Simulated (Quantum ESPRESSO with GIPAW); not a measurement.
# RbH2PO4: what the 31P spectrum says of the structure

A crystal of composition RbH2PO4 (one database entry, not always the ambient form) has the 31P spectrum and parameters below, calculated by GIPAW (PBEsol; shifts against H3PO4 85%, scatter of the reference line 0.8 ppm; spans on the shift scale).

Simulated spectrum: 31P static powder, 7.05 T (121.6 MHz), lines broadened by 1.2 ppm; rigid lattice, with dipolar and J couplings left out.

δ (ppm), intensity and a bar:
```
     21.1       0.00 
     19.7       0.00 
     18.3       0.01 
     16.9       0.02 #
     15.6       0.29 #########
     14.7       1.00 ##############################
     14.2       0.90 ###########################
     12.8       0.52 ################
     11.5       0.41 ############
     10.1       0.35 ##########
      8.7       0.30 #########
      7.5       0.28 ########
      6.1       0.25 ########
      4.7       0.23 #######
      3.3       0.22 #######
      2.0       0.21 ######
      0.6       0.20 ######
     -0.8       0.19 ######
     -2.1       0.18 #####
     -3.5       0.17 #####
     -4.9       0.17 #####
     -6.2       0.16 #####
     -7.6       0.16 #####
     -9.0       0.15 #####
    -10.4       0.15 ####
    -11.7       0.15 ####
    -13.1       0.14 ####
    -14.5       0.14 ####
    -15.8       0.13 ####
    -17.2       0.12 ###
    -18.6       0.01 
    -19.9       0.00 
    -21.3       0.00 
    -22.7       0.00 
    -24.0       0.00
```

Most prominent maxima (ppm: height): 14.7: 1.00.

| line | δ_iso (ppm) | relative area | span (ppm) | skew |
| --- | --- | --- | --- | --- |
| A | 4.1 | 1 | 32.9 | 1.00 |

What coordination and symmetry does each P site have?

A: skew ±1 point to an axis of order three or more.  The structure behind these values (space group I-42d; other structures could give like values):

| line | surroundings | neighbours | bonds (Å) | site symmetry |
| --- | --- | --- | --- | --- |
| A | PO4, Q0 | 4 | 1.558 | -4 |

Measured cost of this study's runs, whether or not they are used above (PBEsol, RbPH2O4, 16 atoms, k-mesh 3×3×3, cutoff 55 Ry), all on 4 MPI ranks of Arm Neoverse V1, shared host:

| program | run | wall time |
| --- | --- | --- |
| Quantum ESPRESSO | SCF | 2.3 min |
| Quantum ESPRESSO's gipaw.x | NMR shieldings | 8.7 min |

Each time is that of one step. Some steps read the files of earlier runs, which need not all be listed here.

[Banner, clock, file and message-heading lines were taken out of the pw.x and gipaw.x logs.]

[Logs are printed without paths, hosts, clocks, repeated set-up lines and the standing remarks that a program may print on its own settings, such as how far it seeks lower states.]

[Hosts, paths, dates, database ids (printed as entryN), source tags and the programs' standing remarks are cut or masked in the printed files.]

[This study's Quantum ESPRESSO runs used a patched development version (8.0dev).]
